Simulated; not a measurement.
# Optical spectrum of BP, level by level

Aim: to see which settings the spectrum of BP depends on, and what each costs.

Method: DFT, PBE, plane-wave PAW, default files, scalar-relativistic, independent-particle optical response without local fields.

## Step 1: Starting point

The structure is cubic, space group F-43m (No. 216). The conventional cell has a = 4.538 Å, b = 4.538 Å, c = 4.538 Å, α = 90.00°, β = 90.00°, γ = 90.00°. P has 4 B at 1.97 Å nearest. B has 4 P at 1.97 Å nearest. Farther neighbours are not listed.

## Step 2: Spectrum

With the density converged, the vertical transitions are summed over the zone.

The input, input.yaml:

```yaml
crystal:
  lattice:
    - [0.0, 2.269, 2.269]
    - [2.269, 0.0, 2.269]
    - [2.269, 2.269, 0.0]
  atoms:
    - { symbol: P, position: [0.75, 0.75, 0.75] }
    - { symbol: B, position: [0.0, 0.0, 0.0] }
kpoints:
  mp_grid: { grid: [8, 8, 8] }
scf:
  occupations: { method: fixed }
hamiltonian:
  xc: pbe
  pseudopotentials: { kind: paw }
output:
  optics:
    e_range: [0, 25]
    de: 0.05
    sigma: 0.1
    nscf_kmesh: { grid: [11, 11, 11] }
    bands: auto
```

On the command line:

```console
$ dft run input.yaml --threads 2 --pin off --max-ram 5120MiB --backend cpu --events-out ev --progress --plain --runs-dir out
```

Numbers of over 12 decimals in the logs are rounded to 6 here.

Output:

```text
[...]
Crystal: 2 atoms, lattice volume = 23.363 Å³
Basis set: ecut = 420 eV, 459 PW (Γ)
Bands: 8, of which v1, the nominal top of the filled ones, is band 4 counted from 1 (3 counted from 0)
[...]
Space group: F-43m (ITA 216), of the structure as read, at distance tolerance 2.9e-5 Å
k-points: 29 of 512 (time reversal used)
[...]
preconditioner: auto → none  [insulator: Δε(μ)=1.270 eV  Ē_g=12.805 eV  n_scr=0 (ndim 8)  ℏωp=21.7 eV  f_vac=0.000  ε∞_Penn≈3.9]
[...]
SCF 1 converged in 8 iterations: F = -912.444574 eV  dr2 = 2.06e-12
[...]
SCF converged after 8 iterations
Free energy (F): -912.444574 eV
[...]
Fermi energy:    9.265197 eV
[...]
(head of the table of spectra)
# eps_inf(xx yy zz) = 9.492862 9.492862 9.492862
# eps_inf_bands = all
# eps_inf_summed_bands(xx yy zz) = 9.484554 9.484554 9.484554
# eps_inf_completed(xx yy zz) = 9.492862 9.492862 9.492862
# k_sum = mesh_cells
# eps2_relative_error = 0.0024
# eps_inf_relative_error = 0.0037
# f_sum_n_eff(xx yy zz) = 7.180625 7.180625 7.180625 of n_electrons = 8.000000
# f_sum_n_eff_momentum_only(xx yy zz) = 8.541869 8.541869 8.541869
# n_bands = 23
# n_bands_set_by = photon_energy
# valid_up_to_ev = 37.074615
# evaluated_top_ev = 54.800000
# all_electron_strengths = true
# band_completion = completed
# lanczos_steps = 6
# wanted_up_to_ev = 28.284740
# change_inside_cells = 0.0002 (estimated)
```

Run time: 7.5 s. Hardware: 2 threads of Arm Neoverse V1, shared host; peak memory 0.47 GiB; 14 s of CPU time.

Read-outs, printed or worked out from the files:

* electronic dielectric constant ε∞, mean over x, y and z (by symmetry where fewer were run): 9.493
* absorption onset, first axis (α over 10⁴ cm⁻¹, or the direct gap if that lies higher): 3.404 eV
* main peak of Im epsilon, first axis: 5.839 eV
* centre of weight of the strongest loss peak in the window: 22.17 eV
* photocurrent from vertical transitions in a film 500 nm thick on a perfect mirror (two passes), AM1.5G, no front reflection, all carriers collected: 0.5940 mA/cm²
* least direct gap on the mesh: 3.404 eV
* bands summed: 23
* spectra valid up to: 37.07 eV
* program's estimate of the k-sum error in Im epsilon: 0.24 %
* electrons in the f-sum: 7.181

The Im ε, any direction has structure finer than the step of the table below, so its rows give means over 1 eV, whole bins alone (the curve runs from 0 to 25 eV). Peaks (eV: height): 5.8: 49.7.

Im ε, any direction against photon energy; means over each step:

```
photon energy (eV)  Im ε, any direction
                 2                    0
                 3                0.181
                 4                 4.88
                 5                 11.8
                 6                 31.7
                 7                 13.0
                 8                 7.53
                 9                 4.75
                10                 3.00
                11                 2.29
                12                 1.71
                13                 1.24
                14                0.961
                15                0.739
                16                0.578
                17                0.429
                18                0.355
                19                0.301
                20                0.267
                21                0.195
                22                0.165
                23                0.128
                24               0.0795
```

## Step 3: Line width, 0.05 eV

The broadening is typed; it stands in for lifetimes and for the finite mesh, and it sets peak heights.

input.yaml, as its differences from that of step 2:

```diff
@@ -19,3 +19,3 @@
     de: 0.05
-    sigma: 0.1
+    sigma: 0.05
     nscf_kmesh: { grid: [11, 11, 11] }
```

Output:

```text
[...]
Crystal: 2 atoms, lattice volume = 23.363 Å³
Basis set: ecut = 420 eV, 459 PW (Γ)
Bands: 8, of which v1, the nominal top of the filled ones, is band 4 counted from 1 (3 counted from 0)
[...]
k-points: 29 of 512 (time reversal used)
[...]
SCF 1 converged in 8 iterations: F = -912.444574 eV  dr2 = 2.06e-12
[...]
SCF converged after 8 iterations
Free energy (F): -912.444574 eV
[...]
Fermi energy:    9.265197 eV
[...]
(head of the table of spectra)
# eps_inf(xx yy zz) = 9.491928 9.491928 9.491928
# eps_inf_bands = all
# eps_inf_summed_bands(xx yy zz) = 9.483619 9.483619 9.483619
# eps_inf_completed(xx yy zz) = 9.491928 9.491928 9.491928
# k_sum = mesh_cells
# eps2_relative_error = 0.0028
# eps_inf_relative_error = 0.0037
# f_sum_n_eff(xx yy zz) = 7.180625 7.180625 7.180625 of n_electrons = 8.000000
# f_sum_n_eff_momentum_only(xx yy zz) = 8.541869 8.541869 8.541869
# n_bands = 23
# n_bands_set_by = photon_energy
# valid_up_to_ev = 37.224615
# evaluated_top_ev = 54.550000
# all_electron_strengths = true
# band_completion = completed
# lanczos_steps = 6
# wanted_up_to_ev = 28.284740
# change_inside_cells = 0.0002 (estimated)
```

Wall time 7.8 s (2 threads); peak memory 0.54 GiB; 15 s of CPU time.

Numbers from this step:

* electronic dielectric constant ε∞, mean over x, y and z (by symmetry where fewer were run): 9.492
* photocurrent from vertical transitions in a film 500 nm thick on a perfect mirror (two passes), AM1.5G, no front reflection, all carriers collected: 0.5941 mA/cm²
* spectra valid up to: 37.22 eV
* program's estimate of the k-sum error in Im epsilon: 0.28 %

The Im ε has structure finer than the step of the table below, so its rows give means over 0.5 eV, whole bins alone (the curve runs from 0 to 25 eV). Peaks (eV: height): base run 5.85: 49.7; line width, 0.05 eV 5.85: 52.2.

The runs together. The Im ε by photon energy; means over each step:

```
photon energy (eV)  base run  line width, 0.05 eV
               3.0   0.00101                    0
               3.5      1.90                 1.89
               4.0      4.91                 4.92
               4.5      7.31                 7.30
               5.0      11.1                 11.0
               5.5      25.2                 24.9
               6.0      36.8                 37.2
               6.5      18.7                 18.6
               7.0      12.5                 12.4
               7.5      9.24                 9.23
               8.0      7.49                 7.49
               8.5      6.01                 6.01
               9.0      4.73                 4.74
               9.5      3.69                 3.68
              10.0      2.94                 2.94
              10.5      2.59                 2.59
              11.0      2.34                 2.35
              11.5      1.89                 1.89
              12.0      1.73                 1.73
              12.5      1.47                 1.47
              13.0      1.22                 1.22
              13.5      1.08                 1.08
              14.0     0.961                0.961
              14.5     0.845                0.845
              15.0     0.731                0.730
              15.5     0.658                0.658
              16.0     0.580                0.580
              16.5     0.490                0.489
              17.0     0.427                0.427
              17.5     0.391                0.391
              18.0     0.354                0.354
              18.5     0.322                0.322
              19.0     0.303                0.303
              19.5     0.280                0.279
              20.0     0.271                0.271
              20.5     0.239                0.239
              21.0     0.190                0.190
              21.5     0.169                0.169
              22.0     0.165                0.165
              22.5     0.163                0.164
              23.0     0.125                0.125
              23.5    0.0948               0.0947
              24.0    0.0793               0.0793
              24.5    0.0695               0.0694
```

ε∞ stays at 9.49, the least direct gap stays at 3.40 eV, the onset stays at 3.40 eV and the main peak stays at 5.84 eV, at about the same cost.

## Step 4: Another setting tried

In this try the input is made faulty on purpose, to show what that does.

input.yaml, as its differences from that of step 3:

```diff
@@ -12,2 +12,4 @@
   occupations: { method: fixed }
+  n_extra_bands: 2
+  max_iter: 60
 hamiltonian:
@@ -19,4 +21,4 @@
     de: 0.05
-    sigma: 0.05
+    sigma: 0.1
     nscf_kmesh: { grid: [11, 11, 11] }
-    bands: auto
+    bands: scf
```

Output:

```text
[...]
Crystal: 2 atoms, lattice volume = 23.363 Å³
Basis set: ecut = 420 eV, 459 PW (Γ)
Bands: 6, of which v1, the nominal top of the filled ones, is band 4 counted from 1 (3 counted from 0)
Symmetry: 24 space group operations
[...]
k-points: 29 of 512 (time reversal used)
[...]
SCF iter   1: F=—  HF=-912.444468 eV  |F-HF|=—  |Δ(HF+E_count)|=         —  Δρ=1.35e-3  dr2=3.24e-4  ethr=1.77e-3  ⟨swp⟩=4.9  Hψ=1500  notcnv=0
[...]
SCF iter   7: F=-912.444574 eV  HF=-912.444574 eV  |F-HF|=5.12e-12  |Δ(HF+E_count)|=  9.16e-11  Δρ=1.52e-7  dr2=6.58e-12  ethr=1.00e-12  ⟨swp⟩=2.2  Hψ=877  notcnv=0
SCF 1 converged in 7 iterations: F = -912.444574 eV  dr2 = 6.58e-12
[...]
NSCF: frozen V_eff on 56 k-points
[...]
SCF converged after 7 iterations
Free energy (F): -912.444574 eV
[...]
Internal energy: -912.444574 eV  (E = F + TS)
E sigma→0 (E₀):  -912.444574 eV
Fermi energy:    9.265198 eV
[...]
--- Band table (eV; the first three rows and the last of 29) ---
[...]
```

It took 3.2 s on 2 threads; peak memory 0.34 GiB; 5.9 s of CPU time.

Reading the cycles: dr2 is the Hartree energy of the density residual (eV), the measure of convergence; HF is the Harris–Foulkes estimate of the energy, which meets the free energy F at convergence.

The run finished. A setting was moved off its sound value on purpose, so it serves as a test and not as the result.

The fault put into the input: too few empty bands for the window (output.optics.bands = "scf" and scf.n_extra_bands = 2).

The cure is to go back to the base run's input.

ε∞ goes from 9.49 to 8.20 and the least direct gap stays at 3.40 eV, in 42 % of the base run's time. This run lacks the estimate for the higher bands; the summed bands alone gave 9.48 in the other.

The runs together. The Im ε by photon energy; read off at these points:

```
photon energy (eV)  sound run  this run
               2.0          0         0
               3.0          0    4.2e-9
               4.0       4.91         -
               5.0       10.9         -
               5.8       48.9         -
               6.0       36.9         -
               7.0       12.3         -
               8.0       7.49         -
               9.0       4.73         -
              10.0       2.92         -
              11.0       2.42         -
              12.0       1.75         -
              13.0       1.21         -
              14.0      0.963         -
              15.0      0.726         -
              16.0      0.581         -
              17.0      0.425         -
              18.0      0.354         -
              19.0      0.299         -
              20.0      0.271         -
              21.0      0.185         -
              22.0      0.166         -
              23.0      0.122         -
              24.0     0.0797         -
              25.0     0.0737         -
```

## Step 5: Functional r2SCAN

r2SCAN is a meta-GGA; through the kinetic-energy density it tends to open gaps somewhat over a GGA.

This step: DFT, r2SCAN, plane-wave PAW, default files, scalar-relativistic, independent-particle optical response without local fields.

input.yaml, the sections that differ from step 4:

```yaml
scf:
  occupations: { method: fixed }
hamiltonian:
  xc: r2scan
  pseudopotentials: { kind: paw }
output:
  optics:
    e_range: [0, 25]
    de: 0.05
    sigma: 0.1
    nscf_kmesh: { grid: [11, 11, 11] }
    bands: auto
# crystal, kpoints: as in step 4
```

Output:

```text
[...]
Crystal: 2 atoms, lattice volume = 23.363 Å³
Basis set: ecut = 500 eV, 609 PW (Γ), exchange–correlation on 96×96×96 points (64 copies of the dense FFT grid, shifted against one another)
Bands: 8, of which v1, the nominal top of the filled ones, is band 4 counted from 1 (3 counted from 0)
[...]
k-points: 29 of 512 (time reversal used)
[...]
SCF 1 converged in 9 iterations: F = -916.685296 eV  dr2 = 5.14e-13
[...]
SCF converged after 9 iterations
Free energy (F): -916.685296 eV
[...]
Fermi energy:    9.235081 eV
[...]
(head of the table of spectra)
# eps_inf(xx yy zz) = 8.814679 8.814679 8.814679
# eps_inf_bands = all
# eps_inf_summed_bands(xx yy zz) = 8.806708 8.806708 8.806708
# eps_inf_completed(xx yy zz) = 8.814679 8.814679 8.814679
# k_sum = mesh_cells
# eps2_relative_error = 0.0025
# eps_inf_relative_error = 0.0037
# f_sum_n_eff(xx yy zz) = 7.571896 7.571896 7.571896 of n_electrons = 8.000000
# f_sum_n_eff_momentum_only(xx yy zz) = 8.106336 8.106336 8.106336
# n_bands = 23
# n_bands_set_by = photon_energy
# valid_up_to_ev = 39.032230
# evaluated_top_ev = 57.650000
# all_electron_strengths = true
# band_completion = completed
# lanczos_steps = 6
# wanted_up_to_ev = 28.284740
# change_inside_cells = 0.0002 (estimated)
```

Run time: 11 s. Hardware: 2 threads; peak memory 0.53 GiB; 20 s of CPU time.

This step gave:

```
electronic dielectric constant ε∞, mean over x, y and z (by symmetry where fewer were run)                                                          : 8.815
absorption onset, first axis (α over 10⁴ cm⁻¹, or the direct gap if that lies higher)                                                               : 3.600 eV
main peak of Im epsilon, first axis                                                                                                                 : 6.269 eV
photocurrent from vertical transitions in a film 500 nm thick on a perfect mirror (two passes), AM1.5G, no front reflection, all carriers collected : 0.2955 mA/cm²
least direct gap on the mesh                                                                                                                        : 3.600 eV
spectra valid up to                                                                                                                                 : 39.03 eV
program's estimate of the k-sum error in Im epsilon                                                                                                 : 0.25 %
electrons in the f-sum                                                                                                                              : 7.572
```

The Im ε has structure finer than the step of the table below, so its rows give means over 1 eV, whole bins alone (the curve runs from 0 to 25 eV). Peaks (eV: height): base run 5.8: 49.7; functional r2SCAN 6.2: 47.0.

The runs together. The Im ε by photon energy; means over each step:

```
photon energy (eV)  base run  functional r2SCAN
                 2         0                  0
                 3     0.181            0.00283
                 4      4.88               3.18
                 5      11.8               7.65
                 6      31.7               27.2
                 7      13.0               17.5
                 8      7.53               8.79
                 9      4.75               5.81
                10      3.00               3.72
                11      2.29               2.62
                12      1.71               1.98
                13      1.24               1.52
                14     0.961               1.10
                15     0.739              0.869
                16     0.578              0.678
                17     0.429              0.534
                18     0.355              0.403
                19     0.301              0.333
                20     0.267              0.283
                21     0.195              0.251
                22     0.165              0.201
                23     0.128              0.161
                24    0.0795              0.140
```

ε∞ goes from 9.49 to 8.81, the least direct gap goes from 3.40 to 3.60 eV, the onset goes from 3.40 to 3.60 eV and the main peak goes from 5.84 to 6.27 eV, at 1.4 times the base run's time.

[end of part 1 of 2]

[Logs are printed without paths, hosts, clocks, repeated set-up lines and the standing remarks that a program may print on its own settings, such as how far it seeks lower states.]

[Hosts, paths, dates, database ids (printed as entryN), source tags and the programs' standing remarks are cut or masked in the printed files.]
